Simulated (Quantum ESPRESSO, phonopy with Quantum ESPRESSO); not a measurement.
# BAs (F-43m): a volume series of phonon spectra, part 7 of 8

Aim: how the vibrations of BAs shift with volume, and the expansion that follows.

What experiment has found for this phase:
- volume expansion coefficient 11.55 1e-6/K near room temperature (given in “Basic Physical Properties of Cubic Boron Arsenide (three times its linear coefficient)”, 2019, arxiv:1911.11281)
- volume expansion coefficient 10.8 1e-6/K near room temperature (given in “Thermal expansion coefficients of high thermal conducting BAs and BP materials (three times its linear coefficient)”, 2019, arxiv:1906.04101)

Quantum ESPRESSO 7.5; DFT LDA, scalar-relativistic, plane waves, GBRV ultrasoft pseudopotentials.

So far. Step 13 (Self-consistent run, V/V0 0.985): The run ends at a pressure of 2.25 GPa. Step 14 (Zone-centre response): The Born charges sum to zero within 4.4e-4 e; the rest is removed before use. Acoustic frequencies in this log differ from zero by the error of the sum rule, which ph.x does not impose.

## (15) Forces on a displaced cell

One atom (for the harmonic constants) or a pair of atoms (for the cubic ones) is moved by a few hundredths of an ångström; the forces on all atoms give a column of force constants. The threshold is tight because the forces are small.

System of this step: BAs. The cell holds 54 atoms: 27 B and 27 As. Its edges and angles: a = 10.010 Å, b = 10.010 Å, c = 10.010 Å, α = 60.0°, β = 60.0°, γ = 60.0°. It derives from BAs, repeated 3×3×3.

Contents of disp-00001.in:

```
&CONTROL
  calculation = 'scf'
  prefix      = 'x'
  outdir      = './tmp'
  pseudo_dir  = './pseudo'
  tprnfor     = .true.
  disk_io     = 'none'
/
&SYSTEM
  ibrav       = 0
  nat         = 54
  ntyp        = 2
  ecutwfc     = 30.0
  ecutrho     = 180.0
  occupations = 'fixed'
  nbnd        = 110
/
&ELECTRONS
  conv_thr         = 1.0d-11
  mixing_beta      = 0.7
  electron_maxstep = 100
/
ATOMIC_SPECIES
 B      10.8100  B.upf
 As     74.9216  As.upf
CELL_PARAMETERS angstrom
     0.000000000    7.078034355    7.078034355
     7.078034355    0.000000000    7.078034355
     7.078034355    7.078034355    0.000000000
ATOMIC_POSITIONS crystal
 B      0.001998032   0.000000000   0.000000000
 B      0.333333333   0.000000000   0.000000000
 B      0.666666667   0.000000000   0.000000000
 B      0.000000000   0.333333333   0.000000000
 B      0.333333333   0.333333333   0.000000000
 B      0.666666667   0.333333333   0.000000000
 B      0.000000000   0.666666667   0.000000000
 B      0.333333333   0.666666667   0.000000000
 B      0.666666667   0.666666667   0.000000000
 B      0.000000000   0.000000000   0.333333333
 B      0.333333333   0.000000000   0.333333333
 B      0.666666667   0.000000000   0.333333333
 B      0.000000000   0.333333333   0.333333333
 B      0.333333333   0.333333333   0.333333333
 B      0.666666667   0.333333333   0.333333333
 B      0.000000000   0.666666667   0.333333333
 B      0.333333333   0.666666667   0.333333333
 B      0.666666667   0.666666667   0.333333333
 B      0.000000000   0.000000000   0.666666667
 B      0.333333333   0.000000000   0.666666667
 B      0.666666667   0.000000000   0.666666667
 B      0.000000000   0.333333333   0.666666667
 B      0.333333333   0.333333333   0.666666667
 B      0.666666667   0.333333333   0.666666667
 B      0.000000000   0.666666667   0.666666667
 B      0.333333333   0.666666667   0.666666667
 B      0.666666667   0.666666667   0.666666667
 As     0.083333333   0.083333333   0.083333333
 As     0.416666667   0.083333333   0.083333333
 As     0.750000000   0.083333333   0.083333333
 As     0.083333333   0.416666667   0.083333333
 As     0.416666667   0.416666667   0.083333333
 As     0.750000000   0.416666667   0.083333333
 As     0.083333333   0.750000000   0.083333333
 As     0.416666667   0.750000000   0.083333333
 As     0.750000000   0.750000000   0.083333333
 As     0.083333333   0.083333333   0.416666667
 As     0.416666667   0.083333333   0.416666667
 As     0.750000000   0.083333333   0.416666667
 As     0.083333333   0.416666667   0.416666667
 As     0.416666667   0.416666667   0.416666667
 As     0.750000000   0.416666667   0.416666667
 As     0.083333333   0.750000000   0.416666667
 As     0.416666667   0.750000000   0.416666667
 As     0.750000000   0.750000000   0.416666667
 As     0.083333333   0.083333333   0.750000000
 As     0.416666667   0.083333333   0.750000000
 As     0.750000000   0.083333333   0.750000000
 As     0.083333333   0.416666667   0.750000000
 As     0.416666667   0.416666667   0.750000000
 As     0.750000000   0.416666667   0.750000000
 As     0.083333333   0.750000000   0.750000000
 As     0.416666667   0.750000000   0.750000000
 As     0.750000000   0.750000000   0.750000000
K_POINTS automatic
 3 3 3 0 0 0
```

The run is started by

```bash
OMP_NUM_THREADS=1 mpirun -n 4 pw.x -nk 4 -in disp-00001.in > disp-00001.out
```

The log of the run:

```text
[banner, memory and clock lines left out]
Program PWSCF v.7.5

     Message from routine setup:
     using ibrav=0 with symmetry is DISCOURAGED, use correct ibrav instead

     G-vector sticks info

     bravais-lattice index     =            0
     lattice parameter (alat)  =      18.9159  a.u.
     unit-cell volume          =    4785.9108 (a.u.)^3
     number of atoms/cell      =           54
     number of atomic types    =            2
     number of electrons       =       216.00
[...]
atom    1 type  1   force =    -0.00038635   -0.00995592   -0.00995592
     atom    2 type  1   force =     0.00023665    0.00033586    0.00033586
     atom    3 type  1   force =    -0.00023299    0.00032095    0.00032095
[...]
atom   53 type  2   force =     0.00008520   -0.00001521   -0.00001521
     atom   54 type  2   force =     0.00000009   -0.00002416   -0.00002416

     Total force =     0.016677     Total SCF correction =     0.000001
     Message from routine punch:
     Nothing written, as per user request (disk_io='none')
[key lines of the parts left out:]
!    total energy              =   -1247.13894952 Ry
convergence has been achieved in  18 iterations
```

It took 9.1 min on 4 MPI ranks of Arm Neoverse V1, shared host.

## (16) Phonons, V/V0 0.985

This step: DFT LDA, scalar-relativistic, plane waves, GBRV ultrasoft pseudopotentials (phonopy with Quantum ESPRESSO 4.10.0 / 7.5).

It took 9.1 min on 8 threads.

Phonopy, LO-TO term from ph.x's tensors. The phonon branches at the labelled points (cm⁻¹):

| point | branch 1 | branch 2 | branch 3 | branch 4 | branch 5 | branch 6 |
| --- | --- | --- | --- | --- | --- | --- |
| Γ | 0 | 0 | 0 | 716 | 716 | 720 |
| halfway | 150 | 150 | 237 | 686 | 686 | 740 |
| X | 189 | 189 | 325 | 647 | 647 | 753 |
| halfway | 189 | 209 | 317 | 647 | 650 | 749 |
| U | 186 | 247 | 296 | 650 | 659 | 741 |
| jump to K | 186 | 247 | 296 | 650 | 659 | 741 |
| halfway | 132 | 173 | 241 | 691 | 697 | 727 |
| Γ | 0 | 0 | 0 | 716 | 716 | 720 |
| halfway | 110 | 110 | 229 | 702 | 702 | 726 |
| L | 138 | 138 | 317 | 690 | 690 | 727 |
| halfway | 174 | 217 | 298 | 665 | 676 | 732 |
| W | 215 | 251 | 279 | 646 | 662 | 736 |
| halfway | 203 | 213 | 310 | 647 | 653 | 746 |
| X | 189 | 189 | 325 | 647 | 647 | 753 |

The phonon branches as a text plot (rows in cm⁻¹):

```
    737 | ***************************    ************************
    706 |*****                  *****************
    675 |     *****        *****                 ***********
    643 |          *********                           **********
    612 |
    581 |
    549 |
    518 |
    486 |
    455 |
    424 |
    392 |
    361 |
    329 |          *****                         ***          ***
    298 |         *     ***                    **   ****   ***
    267 |       **         *****             **         ***
    235 |     **         ** **  *           *          **  **
    204 |            ****     ** **                  ** *********
    173 |    *  *****    *****  *          *        ****
    141 |  ** **              *******    **    ******
    110 |    *                   **         ***
     78 | ***                      ***  ****
     47 | *                          *  *
     16 |*                            **
         Γ           X  U|K            Γ         L        W     X
```

No mode is imaginary beyond numerical noise along the path. The highest zone-centre mode (no LO–TO term) moved by +1.6 % for a volume change of -1.5 %.

The time given is that of the 2 pw.x runs on displaced cells behind this step.

## (17) Ground state at this cell, V/V0 1.03

A tight ground state at this cell gives the energy of this member; its pressure is the stress at this cutoff, which can carry an offset from the finite basis.

This step: DFT LDA, scalar-relativistic, plane waves, GBRV ultrasoft pseudopotentials (Quantum ESPRESSO 7.5).

System of this step: BAs. Symmetry: F-43m, No. 216, cubic system. The conventional cell has a = 4.789 Å, b = 4.789 Å, c = 4.789 Å, α = 90.00°, β = 90.00°, γ = 90.00°. Nearest to B lie 4 As at 2.07 Å. As has 4 B at 2.07 Å nearest. Farther neighbours are not listed.

Contents of scf.in:

```
&CONTROL
  calculation = 'scf'
  prefix      = 'x'
  outdir      = './tmp'
  pseudo_dir  = './pseudo'
  tprnfor     = .true.
  tstress     = .true.
/
&SYSTEM
  ibrav       = 0
  nat         = 2
  ntyp        = 2
  ecutwfc     = 30.0
  ecutrho     = 180.0
  occupations = 'fixed'
  nbnd        = 6
/
&ELECTRONS
  conv_thr         = 1.0d-12
  mixing_beta      = 0.7
  electron_maxstep = 100
/
ATOMIC_SPECIES
 B      10.8100  B.upf
 As     74.9216  As.upf
CELL_PARAMETERS angstrom
     0.000000000    2.394740227    2.394740227
     2.394740227    0.000000000    2.394740227
     2.394740227    2.394740227    0.000000000
ATOMIC_POSITIONS crystal
 B      0.000000000   0.000000000   0.000000000
 As     0.250000000   0.250000000   0.250000000
K_POINTS automatic
 12 12 12 0 0 0
```

The run is started by

```bash
OMP_NUM_THREADS=1 mpirun -n 8 pw.x -nk 8 -in scf.in > scf.out
```

The log of the run:

```text
[banner, memory and clock lines left out]
Program PWSCF v.7.5

     Message from routine setup:
     using ibrav=0 with symmetry is DISCOURAGED, use correct ibrav instead

     G-vector sticks info

     bravais-lattice index     =            0
     lattice parameter (alat)  =       6.3999  a.u.
     unit-cell volume          =     185.3539 (a.u.)^3
     number of atoms/cell      =            2
     number of atomic types    =            2
     number of electrons       =         8.00
[...]
atom    2 type  2   force =     0.00000000    0.00000000    0.00000000

     Total force =     0.000000     Total SCF correction =     0.000000

     Computing stress (Cartesian axis) and pressure

          total   stress  (Ry/bohr**3)                   (kbar)     P=      -42.01
[...]
-0.00000000  -0.00028557  -0.00000000           -0.00      -42.01       -0.00
   0.00000000  -0.00000000  -0.00028557            0.00       -0.00      -42.01

     XML data file, charge density, pseudopotentials, collected wavefunctions
[key lines of the parts left out:]
!    total energy              =     -46.19018709 Ry
convergence has been achieved in  10 iterations
```

Run time: 1.8 s. Hardware: 8 MPI ranks; 13 s of CPU time.

The run ends at a pressure of -4.20 GPa.

## (18) Born charges and dielectric tensor

In a polar crystal the Born charges and ε∞ give the long-range dipole term that a finite supercell misses. They are those of this k-mesh and were not tested on a denser one; where the gap is small they converge slowly, and the LO modes with them.

Contents of ph.in:

```
phonons
&INPUTPH
  prefix = 'x'
  outdir = './tmp'
  fildyn = 'x.dyn'
  tr2_ph = 1.0d-18
  epsil  = .true.
/
0.000000000 0.000000000 0.000000000
```

scf.in is that of step 17.

The run is started by

```bash
OMP_NUM_THREADS=1 mpirun -n 8 ph.x -nk 8 -in ph.in > ph.out
```

The log of the run:

```text
[banner, memory and clock lines left out]
Program PHONON v.7.5

     ./tmp/x.save/

     IMPORTANT: XC functional enforced from input :
     Exchange-correlation= PZ
                           (   1   1   0   0   0   0   0)
     Any further DFT definition will be discarded
     Please, verify this is what you really want

     G-vector sticks info

     Reading collected, re-writing distributed wavefunctions in ./tmp/

     Number and degeneracy of irreps per q-point
       N         xq(1)         xq(2)         xq(3)   N irreps
[...]
freq (    1) =      -0.325726 [THz] =     -10.865064 [cm-1]
     freq (    2) =      -0.325726 [THz] =     -10.865064 [cm-1]
     freq (    3) =      -0.325726 [THz] =     -10.865064 [cm-1]
     freq (    4) =      20.470529 [THz] =     682.823358 [cm-1]
     freq (    5) =      20.470529 [THz] =     682.823358 [cm-1]
     freq (    6) =      20.470529 [THz] =     682.823358 [cm-1]
 **************************************************************************

     Mode symmetry, T_d (-43m)  point group:

     freq (   1-   3) =        -10.9  [cm-1]   --> T_2  G_15 P_4   I+R
     freq (   4-   6) =        682.8  [cm-1]   --> T_2  G_15 P_4   I+R
```

Run time: 15 s. Hardware: 8 MPI ranks.

ε∞:

```
9.82 0.00 0.00
0.00 9.82 0.00
0.00 0.00 9.82
```

The Born charges sum to zero within 3.6e-4 e; the rest is removed before use. Acoustic frequencies in this log differ from zero by the error of the sum rule, which ph.x does not impose.

## (19) Forces on a displaced cell

One atom (for the harmonic constants) or a pair of atoms (for the cubic ones) is moved by a few hundredths of an ångström; the forces on all atoms give a column of force constants. The threshold is tight because the forces are small.

System of this step: BAs. The cell holds 54 atoms: 27 B and 27 As. Its edges and angles: a = 10.160 Å, b = 10.160 Å, c = 10.160 Å, α = 60.0°, β = 60.0°, γ = 60.0°. It derives from BAs, repeated 3×3×3.

Changes to disp-00001.in since step 15:

```diff
@@ -26,7 +26,7 @@
 CELL_PARAMETERS angstrom
-     0.000000000    7.078034355    7.078034355
-     7.078034355    0.000000000    7.078034355
-     7.078034355    7.078034355    0.000000000
+     0.000000000    7.184220682    7.184220682
+     7.184220682    0.000000000    7.184220682
+     7.184220682    7.184220682    0.000000000
 ATOMIC_POSITIONS crystal
- B      0.001998032   0.000000000   0.000000000
+ B      0.001968500   0.000000000   0.000000000
  B      0.333333333   0.000000000   0.000000000
```

The run is started by

```bash
OMP_NUM_THREADS=1 mpirun -n 4 pw.x -nk 4 -in disp-00001.in > disp-00001.out
```

The log of the run:

```text
[banner, memory and clock lines left out]
Program PWSCF v.7.5

     Message from routine setup:
     using ibrav=0 with symmetry is DISCOURAGED, use correct ibrav instead

     G-vector sticks info

     bravais-lattice index     =            0
     lattice parameter (alat)  =      19.1997  a.u.
     unit-cell volume          =    5004.5564 (a.u.)^3
     number of atoms/cell      =           54
     number of atomic types    =            2
     number of electrons       =       216.00
[...]
atom    1 type  1   force =    -0.00033639   -0.00892729   -0.00892729
     atom    2 type  1   force =     0.00021182    0.00029196    0.00029196
     atom    3 type  1   force =    -0.00020763    0.00027804    0.00027804
[...]
atom   53 type  2   force =     0.00007763   -0.00001081   -0.00001081
     atom   54 type  2   force =     0.00000008   -0.00002367   -0.00002367

     Total force =     0.014864     Total SCF correction =     0.000002
     Message from routine punch:
     Nothing written, as per user request (disk_io='none')
[key lines of the parts left out:]
!    total energy              =   -1247.13275140 Ry
convergence has been achieved in  17 iterations
```

Wall time 8.9 min (4 MPI ranks); 36 min of CPU time.

## (20) Phonons, V/V0 1.03

This step: DFT LDA, scalar-relativistic, plane waves, GBRV ultrasoft pseudopotentials (phonopy with Quantum ESPRESSO 4.10.0 / 7.5).

Wall time 9.5 min (8 threads).

Phonopy, LO-TO term from ph.x's tensors. Phonon branches along the path, in cm⁻¹:

| point | branch 1 | branch 2 | branch 3 | branch 4 | branch 5 | branch 6 |
| --- | --- | --- | --- | --- | --- | --- |
| Γ | 0 | 0 | 0 | 683 | 683 | 686 |
| halfway | 148 | 148 | 226 | 649 | 649 | 705 |
| X | 188 | 188 | 311 | 604 | 604 | 716 |
| halfway | 188 | 206 | 303 | 605 | 608 | 711 |
| U | 185 | 240 | 283 | 610 | 618 | 701 |
| jump to K | 185 | 240 | 283 | 610 | 618 | 701 |
| halfway | 132 | 168 | 231 | 656 | 662 | 690 |
| Γ | 0 | 0 | 0 | 683 | 683 | 686 |
| halfway | 110 | 110 | 218 | 668 | 668 | 690 |
| L | 138 | 138 | 301 | 653 | 653 | 689 |
| halfway | 173 | 212 | 285 | 627 | 640 | 691 |
| W | 211 | 247 | 266 | 603 | 625 | 694 |
| halfway | 200 | 210 | 296 | 604 | 613 | 707 |
| X | 188 | 188 | 311 | 604 | 604 | 716 |

The phonon branches as a text plot (rows in cm⁻¹):

```
    701 | ****************************  *************************
    672 |*****                  ****************
    642 |     ****         ******               *********
    612 |         **********                          ***********
    582 |
    552 |
    522 |
    492 |
    463 |
    433 |
    403 |
    373 |
    343 |
    313 |          ******                        ***          ***
    284 |         *      **                    **   *****  ***
    254 |       **        ******             **         ****
    224 |     **        **  **  *           *         **  ****
    194 |    *    **********  ** **                  * ***  *****
    164 |       **          *****          *        ***
    134 |  *****                *****    **  ********
    104 |                        ****       *
     75 | ***                      ***  ****
     45 | *                          *  *
     15 |*                            **
         Γ           X  U|K            Γ         L        W     X
```

No mode is imaginary beyond numerical noise along the path. The highest zone-centre mode (no LO–TO term) moved by -3.0 % for a volume change of +3.0 %.

The time given is that of the 2 pw.x runs on displaced cells behind this step.

## (21) Ground state at this cell, V/V0 0.97

A tight ground state at this cell gives the energy of this member; its pressure is the stress at this cutoff, which can carry an offset from the finite basis.

This step: DFT LDA, scalar-relativistic, plane waves, GBRV ultrasoft pseudopotentials (Quantum ESPRESSO 7.5).

System of this step: BAs. The structure is cubic, space group F-43m (No. 216). Conventional cell: a = 4.695 Å, b = 4.695 Å, c = 4.695 Å, α = 90.00°, β = 90.00°, γ = 90.00°. B has 4 As at 2.03 Å nearest. As has 4 B at 2.03 Å nearest. Farther neighbours are not listed.

Changes to scf.in since step 18:

```diff
@@ -26,5 +26,5 @@
 CELL_PARAMETERS angstrom
-     0.000000000    2.394740227    2.394740227
-     2.394740227    0.000000000    2.394740227
-     2.394740227    2.394740227    0.000000000
+     0.000000000    2.347307102    2.347307102
+     2.347307102    0.000000000    2.347307102
+     2.347307102    2.347307102    0.000000000
 ATOMIC_POSITIONS crystal
```

The run is started by

```bash
OMP_NUM_THREADS=1 mpirun -n 8 pw.x -nk 8 -in scf.in > scf.out
```

The log of the run:

```text
[banner, memory and clock lines left out]
Program PWSCF v.7.5

     Message from routine setup:
     using ibrav=0 with symmetry is DISCOURAGED, use correct ibrav instead

     G-vector sticks info

     bravais-lattice index     =            0
     lattice parameter (alat)  =       6.2731  a.u.
     unit-cell volume          =     174.5566 (a.u.)^3
     number of atoms/cell      =            2
     number of atomic types    =            2
     number of electrons       =         8.00
[...]
atom    2 type  2   force =     0.00000000    0.00000000    0.00000000

     Total force =     0.000000     Total SCF correction =     0.000000

     Computing stress (Cartesian axis) and pressure

          total   stress  (Ry/bohr**3)                   (kbar)     P=       47.48
[...]
-0.00000000   0.00032275  -0.00000000           -0.00       47.48       -0.00
  -0.00000000  -0.00000000   0.00032275           -0.00       -0.00       47.48

     XML data file, charge density, pseudopotentials, collected wavefunctions
[key lines of the parts left out:]
!    total energy              =     -46.18964229 Ry
convergence has been achieved in  11 iterations
```

The job ended after 1.8 s (8 MPI ranks).

The run ends at a pressure of 4.75 GPa.

## (22) Zone-centre response

In a polar crystal the Born charges and ε∞ give the long-range dipole term that a finite supercell misses. They are those of this k-mesh and were not tested on a denser one; where the gap is small they converge slowly, and the LO modes with them.

ph.in is that of step 18.

scf.in is that of step 21.

The run is started by

```bash
OMP_NUM_THREADS=1 mpirun -n 8 ph.x -nk 8 -in ph.in > ph.out
```

The log of the run:

```text
[banner, memory and clock lines left out]
Program PHONON v.7.5

     ./tmp/x.save/

     IMPORTANT: XC functional enforced from input :
     Exchange-correlation= PZ
                           (   1   1   0   0   0   0   0)
     Any further DFT definition will be discarded
     Please, verify this is what you really want

     G-vector sticks info

     Reading collected, re-writing distributed wavefunctions in ./tmp/

     Number and degeneracy of irreps per q-point
       N         xq(1)         xq(2)         xq(3)   N irreps
[...]
freq (    1) =      -0.247138 [THz] =      -8.243629 [cm-1]
     freq (    2) =      -0.247138 [THz] =      -8.243629 [cm-1]
     freq (    3) =      -0.247138 [THz] =      -8.243629 [cm-1]
     freq (    4) =      21.778145 [THz] =     726.440709 [cm-1]
     freq (    5) =      21.778145 [THz] =     726.440709 [cm-1]
     freq (    6) =      21.778145 [THz] =     726.440709 [cm-1]
 **************************************************************************

     Mode symmetry, T_d (-43m)  point group:

     freq (   1-   3) =         -8.2  [cm-1]   --> T_2  G_15 P_4   I+R
     freq (   4-   6) =        726.4  [cm-1]   --> T_2  G_15 P_4   I+R
```

It took 14 s on 8 MPI ranks.

The Born charges sum to zero within 7.5e-4 e; the rest is removed before use. Acoustic frequencies in this log differ from zero by the error of the sum rule, which ph.x does not impose.

(Part 7 of 8 ends here.)

[Logs are printed without paths, hosts, clocks, repeated set-up lines and the standing remarks that a program may print on its own settings, such as how far it seeks lower states.]

[Hosts, paths, dates, database ids (printed as entryN), source tags and the programs' standing remarks are cut or masked in the printed files.]

[A step with changed settings may run another functional than the one named; its input shows which.]

[Of the runs on displaced cells, only some may be shown.]
